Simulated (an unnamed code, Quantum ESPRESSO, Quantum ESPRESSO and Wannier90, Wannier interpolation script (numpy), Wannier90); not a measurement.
## Spin Hall response of ZnAg

How well does ZnAg turn a charge current into a spin current?

Main program and level: Quantum ESPRESSO and Wannier90; PBE, plane waves, spinors with spin–orbit coupling; Wannier interpolation.

### 1. Starting point

It takes space group Cmmm (No. 65, orthorhombic). The conventional cell has a = 3.102 Å, b = 4.599 Å, c = 4.429 Å, α = 90.00°, β = 90.00°, γ = 90.00°. Nearest to Zn lie 4 Ag at 2.70 Å and 4 Zn at 2.77 Å. Ag has 4 Zn at 2.70 Å and 4 Ag at 2.77 Å nearest. Farther neighbours are not listed.

The cell is taken from the Materials Project. The cell comes from a database of computed structures and need not be a phase that has been made.

### 2. Self-consistent run

Without spin–orbit coupling the spin Hall conductivity of a non-magnetic crystal vanishes, so the run uses two-component states. It also sets the energy scale for the windows of the Wannier step.

The input, scf.in:

```
&control
  calculation = 'scf', prefix = 'w', outdir = './tmp', pseudo_dir = './pseudo'
/
&system
  ibrav = 0, nat = 2, ntyp = 2
  ecutwfc = 85
  occupations = 'smearing', smearing = 'fd', degauss = 0.003675
  nbnd = 55
  noncolin = .true., lspinorb = .true.
/
&electrons
  conv_thr = 1e-09, mixing_beta = 0.2, mixing_mode = 'plain', electron_maxstep = 100
/
CELL_PARAMETERS angstrom
 1.55083222 -2.29968166 0.00000000
 1.55083222 2.29968166 0.00000000
 0.00000000 0.00000000 4.42916164
ATOMIC_SPECIES
 Zn 1.0 Zn.upf
 Ag 1.0 Ag.upf
ATOMIC_POSITIONS crystal
 Zn 0.50000000 0.50000000 0.50000000
 Ag 0.00000000 0.00000000 0.00000000
K_POINTS automatic
 8 8 5 0 0 0
```

Command:

```
OMP_NUM_THREADS=1 mpirun -n 4 pw.x -nk 4 -in scf.in > scf.out
```

The program printed:

```text
[excerpt: banner, timings and solver notes left out]
Program PWSCF v.7.5 starts
     bravais-lattice index     =            0
     lattice parameter (alat)  =       5.2416  a.u.
     unit-cell volume          =     213.1968 (a.u.)^3
     number of atoms/cell      =            2
     number of atomic types    =            2
     number of electrons       =        39.00
     number of Kohn-Sham states=           55
     kinetic-energy cutoff     =      85.0000  Ry
     charge density cutoff     =     340.0000  Ry
     scf convergence threshold =      1.0E-09
     mixing beta               =       0.2000
     number of iterations used =            8  plain     mixing
     Exchange-correlation= PBE
                           (   1   4   3   4   0   0   0)
     Non magnetic calculation with spin-orbit
     celldm(1)=   5.241603  celldm(2)=   0.000000  celldm(3)=   0.000000
     celldm(4)=   0.000000  celldm(5)=   0.000000  celldm(6)=   0.000000
     crystal axes: (cart. coord. in units of alat)
               a(1) = (   0.559113  -0.829091   0.000000 )
               a(2) = (   0.559113   0.829091   0.000000 )
               a(3) = (   0.000000   0.000000   1.596821 )
     reciprocal axes: (cart. coord. in units 2 pi/alat)
               b(1) = (  0.894274 -0.603070  0.000000 )
               b(2) = (  0.894274  0.603070 -0.000000 )
               b(3) = ( -0.000000  0.000000  0.626244 )
     PseudoPot. # 1 for Zn read from file:
     ./pseudo/Zn.upf
     Pseudo is Norm-conserving + core correction, Zval = 20.0
     Generated using ONCVPSP code by D. R. Hamann
     PseudoPot. # 2 for Ag read from file:
     ./pseudo/Ag.upf
     Pseudo is Norm-conserving + core correction, Zval = 19.0
     Generated using ONCVPSP code by D. R. Hamann
     atomic species   valence    mass     pseudopotential
     Zn               20.00     1.00000     Zn( 1.00)
     Ag               19.00     1.00000     Ag( 1.00)
      8 Sym. Ops., with inversion, found
   Cartesian axes
     site n.     atom                  positions (alat units)
         1        Zn     tau(   1) = (   0.5591130   0.0000000   0.7984106  )
         2        Ag     tau(   2) = (   0.0000000   0.0000000   0.0000000  )
     number of k points=    63  Fermi-Dirac smearing, width (Ry)=  0.0037
                       cart. coord. in units 2pi/alat
        k(    1) = (   0.0000000   0.0000000   0.0000000), wk =   0.0031250
        k(    2) = (   0.0000000   0.0000000   0.1252488), wk =   0.0062500
[... cut ...]
   -62.6707 -62.6707 -42.6833 -42.6833 -37.6190 -37.6190 -37.5690 -37.5690
     8.8034   8.8034   8.9422   8.9422   9.1362   9.1362   9.3175   9.3175
    10.0673  10.0673  10.8143  10.8143  11.5277  11.5277  12.2112  12.2112
    12.4960  12.4960  13.7599  13.7599  14.8779  14.8779  17.8888  17.8888
    21.7262  21.7262  22.4483  22.4483  22.7526  22.7526  27.3671  27.3671
    27.7800  27.7800  28.0148  28.0148  30.8550  30.8550  31.2151
          k =-0.8943 0.0000 0.1252 (  2828 PWs)   bands (ev):
  -109.5145-109.5145 -75.6332 -75.6332 -65.7456 -65.7456 -62.6887 -62.6887
   -62.6707 -62.6707 -42.6834 -42.6834 -37.6190 -37.6190 -37.5691 -37.5691
     8.8702   8.8702   9.0122   9.0122   9.2636   9.2636   9.4107   9.4107
    10.0705  10.0705  10.6760  10.6760  11.1865  11.1865  12.1042  12.1042
    12.4435  12.4435  13.7561  13.7561  15.5895  15.5895  17.6509  17.6509
    21.1196  21.1196  21.3511  21.3511  23.2209  23.2209  27.5629  27.5629
    29.0309  29.0309  29.1938  29.1938  29.5875  29.5875  31.2460
          k =-0.8943 0.0000 0.2505 (  2814 PWs)   bands (ev):
  -109.5145-109.5145 -75.6332 -75.6332 -65.7456 -65.7456 -62.6887 -62.6887
   -62.6707 -62.6707 -42.6834 -42.6834 -37.6190 -37.6190 -37.5692 -37.5692
     8.9729   8.9729   9.1543   9.1543   9.4966   9.4966   9.6784   9.6784
    10.0784  10.0784  10.3410  10.3410  10.7011  10.7011  11.8646  11.8646
    12.4363  12.4363  13.7529  13.7529  17.1588  17.1588  17.2112  17.2112
    19.2676  19.2676  20.5898  20.5898  24.5270  24.5270  27.1641  27.1641
    27.3844  27.3844  30.7882  30.7882  31.8774  31.8774  33.1737
     the Fermi energy is    17.0646 ev
!    total energy              =    -728.04178706 Ry
     estimated scf accuracy    <          8.8E-10 Ry
     smearing contrib. (-TS)   =      -0.00018897 Ry
     internal energy E=F+TS    =    -728.04159809 Ry
     The total energy is F=E-TS. E is the sum of the following terms:
     one-electron contribution =    -382.23587481 Ry
     hartree contribution      =     208.78822997 Ry
     xc contribution           =     -91.26160330 Ry
     ewald contribution        =    -463.33234995 Ry
     convergence has been achieved in  11 iterations
     XML data file, charge density, pseudopotentials, collected wavefunctions
     Called by init_run:
     Called by electrons:
     Called by c_bands:
     Called by *egterg:
     Called by h_psi:
                                        0.00s GPU  (     652 calls)
     General routines
     Parallel routines
=------------------------------------------------------------------------------=
   JOB DONE.
=------------------------------------------------------------------------------=
=------------------------------------------------------------------------------=
   JOB DONE.
=------------------------------------------------------------------------------=
```

It took 2.2 min on 4 MPI ranks of Intel Xeon Platinum 8488C (Sapphire Rapids), shared host.

Numbers from this step:

- Fermi energy: 17.06 eV

The run, held to time reversal, converged; its Fermi energy lies at 17.06 eV on this program's zero.

### 3. States along a path

A path that lies mostly off the mesh serves as the test of the interpolation.

The input, bands.in:

```
&control
  calculation = 'bands', prefix = 'w', outdir = './tmp', pseudo_dir = './pseudo', verbosity = 'low'
/
&system
  ibrav = 0, nat = 2, ntyp = 2
  ecutwfc = 85
  occupations = 'smearing', smearing = 'fd', degauss = 0.003675
  nbnd = 55
  noncolin = .true., lspinorb = .true.
/
&electrons
  conv_thr = 1e-09, mixing_beta = 0.2, mixing_mode = 'plain', electron_maxstep = 100, diago_full_acc = .true.
/
CELL_PARAMETERS angstrom
 1.55083222 -2.29968166 0.00000000
 1.55083222 2.29968166 0.00000000
 0.00000000 0.00000000 4.42916164
ATOMIC_SPECIES
 Zn 1.0 Zn.upf
 Ag 1.0 Ag.upf
ATOMIC_POSITIONS crystal
 Zn 0.50000000 0.50000000 0.50000000
 Ag 0.00000000 0.00000000 0.00000000
K_POINTS crystal_b
6
 0.00000000 0.00000000 0.00000000 10
 -0.50000000 0.50000000 0.00000000 10
 -0.36369312 0.63630688 0.00000000 10
 0.36369312 0.36369312 0.00000000 10
 0.00000000 0.00000000 0.00000000 10
 0.00000000 0.00000000 0.50000000 10
```

Command:

```
OMP_NUM_THREADS=1 mpirun -n 4 pw.x -nk 4 -in bands.in > bands.out
```

The program printed:

```text
[excerpt: banner, timings and solver notes left out]
[banner, memory and clock lines left out]
     bravais-lattice index     =            0
     lattice parameter (alat)  =       5.2416  a.u.
     unit-cell volume          =     213.1968 (a.u.)^3
     number of atoms/cell      =            2
     number of atomic types    =            2
     number of electrons       =        39.00
     number of Kohn-Sham states=           55
     kinetic-energy cutoff     =      85.0000  Ry
     charge density cutoff     =     340.0000  Ry
     Exchange-correlation= PBE
[...]
-109.5164-109.5164 -75.6539 -75.6539 -65.7404 -65.7404 -62.6772 -62.6772
   -62.6694 -62.6694 -42.6247 -42.6247 -37.5593 -37.5593 -37.4643 -37.4643
     8.5927   8.5927   9.1835   9.1835   9.5867   9.5867   9.6790   9.6790
     9.6826   9.6826   9.8759   9.8759   9.9102   9.9102  11.0323  11.0323
    11.5262  11.5262  12.3583  12.3583  12.5699  12.5699  12.9373  12.9373
    26.6700  26.6700  28.0488  28.0488  31.4429  31.4429  31.8838  31.8838
    32.4280  32.4280  33.1153  33.1153  34.5756  34.5756  35.0289
     XML data file, pseudopotentials, collected wavefunctions
                                        0.00s GPU  (     489 calls)
                                        0.00s GPU  (     489 calls)
```

Wall time 57 s (4 MPI ranks); 3.7 min of CPU time.

### 4. Non-self-consistent run

This interface needs every point of a uniform mesh, without symmetry, and many empty states for the outer window.

The input, nscf.in:

```
&control
  calculation = 'nscf', prefix = 'w', outdir = './tmp', pseudo_dir = './pseudo', verbosity = 'low'
/
&system
  ibrav = 0, nat = 2, ntyp = 2
  ecutwfc = 85
  occupations = 'smearing', smearing = 'fd', degauss = 0.003675
  nbnd = 90
  noncolin = .true., lspinorb = .true.
  nosym = .true., noinv = .true.
/
&electrons
  conv_thr = 1e-09, mixing_beta = 0.2, mixing_mode = 'plain', electron_maxstep = 100, diago_full_acc = .true.
/
CELL_PARAMETERS angstrom
 1.55083222 -2.29968166 0.00000000
 1.55083222 2.29968166 0.00000000
 0.00000000 0.00000000 4.42916164
ATOMIC_SPECIES
 Zn 1.0 Zn.upf
 Ag 1.0 Ag.upf
ATOMIC_POSITIONS crystal
 Zn 0.50000000 0.50000000 0.50000000
 Ag 0.00000000 0.00000000 0.00000000
K_POINTS crystal
75
 0.0000000000 0.0000000000 0.0000000000 0.01333333
 0.0000000000 0.0000000000 0.3333333333 0.01333333
 0.0000000000 0.0000000000 0.6666666667 0.01333333
 ... (the rest of the uniform mesh)
```

Command:

```
OMP_NUM_THREADS=1 mpirun -n 4 pw.x -nk 4 -in nscf.in > nscf.out
```

The program printed:

```text
[excerpt: banner, timings and solver notes left out]
[banner, memory and clock lines left out]
     bravais-lattice index     =            0
     lattice parameter (alat)  =       5.2416  a.u.
     unit-cell volume          =     213.1968 (a.u.)^3
     number of atoms/cell      =            2
     number of atomic types    =            2
     number of electrons       =        39.00
     number of Kohn-Sham states=           90
     kinetic-energy cutoff     =      85.0000  Ry
     charge density cutoff     =     340.0000  Ry
[...]
39.7768  39.7768  40.9345  40.9345  41.3507  41.3507  43.6739  43.6739
    43.9237  43.9237  45.5268  45.5268  46.4399  46.4399  46.6713  46.6713
    48.5351  48.5351  49.0504  49.0504  51.6752  51.6752  52.6055  52.6055
    54.2529  54.2529  54.4454  54.4454  55.4516  55.4516  56.8347  56.8347
    58.8374  58.8374
     the Fermi energy is    16.9758 ev
     (compare with:    17.0646 eV, computed in scf)
     XML data file, pseudopotentials, collected wavefunctions
                                        0.00s GPU  (     697 calls)
                                        0.00s GPU  (     697 calls)
```

The job ended after 2.2 min (4 MPI ranks).

### 5. The interface to Wannier90

Overlaps between neighbouring points give spreads and the position operator; the spin matrices serve the spin current.

The input, pw2wan.in:

```
&inputpp
  outdir = './tmp', prefix = 'w', seedname = 'w'
  write_mmn = .true., write_amn = .true., write_spn = .true., spn_formatted = .true.
/
```

Command:

```
OMP_NUM_THREADS=1 mpirun -n 4 pw2wannier90.x -in pw2wan.in > pw2wannier90.out
```

The program printed:

```text
[excerpt: banner, timings and solver notes left out]
[banner, memory and clock lines left out]
     Reading nscf_save data
     ./tmp/w.save/
     IMPORTANT: XC functional enforced from input :
     Exchange-correlation= PBE
                           (   1   4   3   4   0   0   0)
     Any further DFT definition will be discarded
     Please, verify this is what you really want
     Reading collected, re-writing distributed wavefunctions
      Spin CASE ( non-collinear )
  Wannier mode is: standalone
  -----------------
  *** Reading nnkp
  -----------------
[...]
0.559113    0.000000    0.798411  1  1  1    1.000000
[... cut ...]
  *** Compute  A projections
  Number of local k points =       75
  AMN calculated
  ---------------
  *** Compute  M
  ---------------
  Number of local k points =       75
  MMN calculated
  ------------------
  *** Compute  Spin
  ------------------
  Number of local k points =       75
  SPIN calculated
  *** Orbital terms are not computed
  *** SHC terms are not computed
  ----------------
  *** Write bands
  ----------------
  *** Plot info is not printed
  *** Parity info is not printed
  ------------
  *** Stop pp
  ------------
     Internal routines:
     Internal routines:
```

Wall time 37 s (4 MPI ranks); 2.4 min of CPU time.

### 6. Wannier90

The subspace is chosen for smoothness across the zone with the frozen states kept; with no localisation steps the functions are the projections of the trial orbitals on that subspace.

The input, w.win:

```
num_wann = 36
num_bands = 74
exclude_bands = 1-16
dis_win_max = 55.4
dis_froz_max = 20.06
dis_num_iter = 100
dis_conv_tol = 1e-7
dis_mix_ratio = 0.8
num_iter = 0
conv_tol = 1e-6
conv_window = 4
num_print_cycles = 50
guiding_centres = true
spinors = true
spn_formatted = true
write_u_matrices = true
begin projections
f=0.500000,0.500000,0.500000:s;p;d
f=0.000000,0.000000,0.000000:s;p;d
end projections
begin unit_cell_cart
ang
 1.55083222 -2.29968166 0.00000000
 1.55083222 2.29968166 0.00000000
 0.00000000 0.00000000 4.42916164
end unit_cell_cart
begin atoms_frac
Zn 0.50000000 0.50000000 0.50000000
Ag 0.00000000 0.00000000 0.00000000
end atoms_frac
mp_grid = 5 5 3
begin kpoints
 0.0000000000 0.0000000000 0.0000000000
 0.0000000000 0.0000000000 0.3333333333
 0.0000000000 0.0000000000 0.6666666667
 ... (the rest of the uniform mesh)
end kpoints
```

Command:

```
OMP_NUM_THREADS=1 mpirun -n 4 wannier90.x w > wannier90.out
```

The program printed:

```text
[excerpt: banners, tables of k-points and intermediate centres left out]
                                    SYSTEM
                                    ------
                              Lattice Vectors (Ang)
                    a_1     1.550832  -2.299682   0.000000
                    a_2     1.550832   2.299682   0.000000
                    a_3     0.000000   0.000000   4.429162
                   Unit Cell Volume:      31.59250  (Ang^3)
                        Reciprocal-Space Vectors (Ang^-1)
                    b_1     2.025746  -1.366099   0.000000
                    b_2     2.025746   1.366099  -0.000000
                    b_3    -0.000000   0.000000   1.418595
 *----------------------------------------------------------------------------*
 |   Site       Fractional Coordinate          Cartesian Coordinate (Ang)     |
 +----------------------------------------------------------------------------+
 | zn   1   0.50000   0.50000   0.50000   |    1.55083   0.00000   2.21458    |
 | ag   1   0.00000   0.00000   0.00000   |    0.00000   0.00000   0.00000    |
 *----------------------------------------------------------------------------*
                                ------------
                                K-POINT GRID
                                ------------
             Grid size =  5 x  5 x  3      Total points =   75
 *---------------------------------- MAIN ------------------------------------*
 |  Number of Wannier Functions               :                36             |
 |  Number of Objective Wannier Functions     :                36             |
 |  Number of input Bloch states              :                74             |
[... cut ...]
  WF centre and spread    4  (  1.550832, -0.000000,  2.214581 )     1.51360133
  WF centre and spread    5  (  1.550832, -0.000000,  2.214581 )     1.62299114
  WF centre and spread    6  (  1.550832,  0.000000,  2.214581 )     1.62299114
  WF centre and spread    7  (  1.550832, -0.000000,  2.214581 )     1.57044093
  WF centre and spread    8  (  1.550832,  0.000000,  2.214581 )     1.57044093
  WF centre and spread    9  (  1.550832, -0.000000,  2.214581 )     0.46174211
  WF centre and spread   10  (  1.550832,  0.000000,  2.214581 )     0.46174211
  WF centre and spread   11  (  1.550832,  0.000000,  2.214581 )     0.49692104
  WF centre and spread   12  (  1.550832, -0.000000,  2.214581 )     0.49692104
  WF centre and spread   13  (  1.550832,  0.000000,  2.214581 )     0.43448267
  WF centre and spread   14  (  1.550832, -0.000000,  2.214581 )     0.43448267
  WF centre and spread   15  (  1.550832, -0.000000,  2.214581 )     0.45148639
  WF centre and spread   16  (  1.550832, -0.000000,  2.214581 )     0.45148639
  WF centre and spread   17  (  1.550832, -0.000000,  2.214581 )     0.45098880
  WF centre and spread   18  (  1.550832,  0.000000,  2.214581 )     0.45098880
  WF centre and spread   19  ( -0.000000, -0.000000,  0.000000 )     2.00039803
  WF centre and spread   20  (  0.000000,  0.000000,  0.000000 )     2.00039803
  WF centre and spread   21  (  0.000000,  0.000000,  0.000000 )     2.01450340
  WF centre and spread   22  ( -0.000000, -0.000000, -0.000000 )     2.01450340
  WF centre and spread   23  (  0.000000, -0.000000,  0.000000 )     1.96878663
  WF centre and spread   24  (  0.000000, -0.000000, -0.000000 )     1.96878663
  WF centre and spread   25  ( -0.000000, -0.000000,  0.000000 )     1.95372741
  WF centre and spread   26  ( -0.000000,  0.000000,  0.000000 )     1.95372741
  WF centre and spread   27  (  0.000000, -0.000000, -0.000000 )     0.65312708
  WF centre and spread   28  ( -0.000000,  0.000000, -0.000000 )     0.65312708
  WF centre and spread   29  (  0.000000, -0.000000,  0.000000 )     0.65550598
  WF centre and spread   30  (  0.000000,  0.000000, -0.000000 )     0.65550598
  WF centre and spread   31  (  0.000000,  0.000000,  0.000000 )     0.67775747
  WF centre and spread   32  (  0.000000, -0.000000,  0.000000 )     0.67775747
  WF centre and spread   33  (  0.000000, -0.000000,  0.000000 )     0.65927204
  WF centre and spread   34  ( -0.000000,  0.000000, -0.000000 )     0.65927204
  WF centre and spread   35  ( -0.000000, -0.000000, -0.000000 )     0.64836853
  WF centre and spread   36  ( -0.000000, -0.000000, -0.000000 )     0.64836853
  Sum of centres and spreads ( 27.914980,  0.000000, 39.862455 )    39.92055611
         Spreads (Ang^2)       Omega I      =    22.186808974
        ================       Omega D      =     0.000077648
                               Omega OD     =    17.733669506
    Final Spread (Ang^2)       Omega Total  =    39.920556128
 Writing checkpoint file w.chk... done
 *---------------------------------------------------------------------------*
 |                               PLOTTING                                    |
 *---------------------------------------------------------------------------*
 *===========================================================================*
 *===========================================================================*
 All done: wannier90 exiting
```

This step gave:

* gauge-invariant spread: 22.19 Å²
* diagonal spread: 7.76e-5 Å²
* off-diagonal spread: 17.73 Å²
* total spread: 39.92 Å²

[end of part 1 of 2]

[Logs and program files are shortened in this print: banners, set-up blocks, solver, clock and traceback lines can be left out without a mark of their own.]

[Logs are printed without paths, hosts, clocks, repeated set-up lines and the standing remarks that a program may print on its own settings, such as how far it seeks lower states.]

[Hosts, paths, dates, database ids (printed as entryN), source tags and the programs' standing remarks are cut or masked in the printed files.]

[Where a cell is said to come from a database of computed structures, the database is the Materials Project.]

[Lattice constants of own cells that a recipe calls measured were typed without a cited source.]
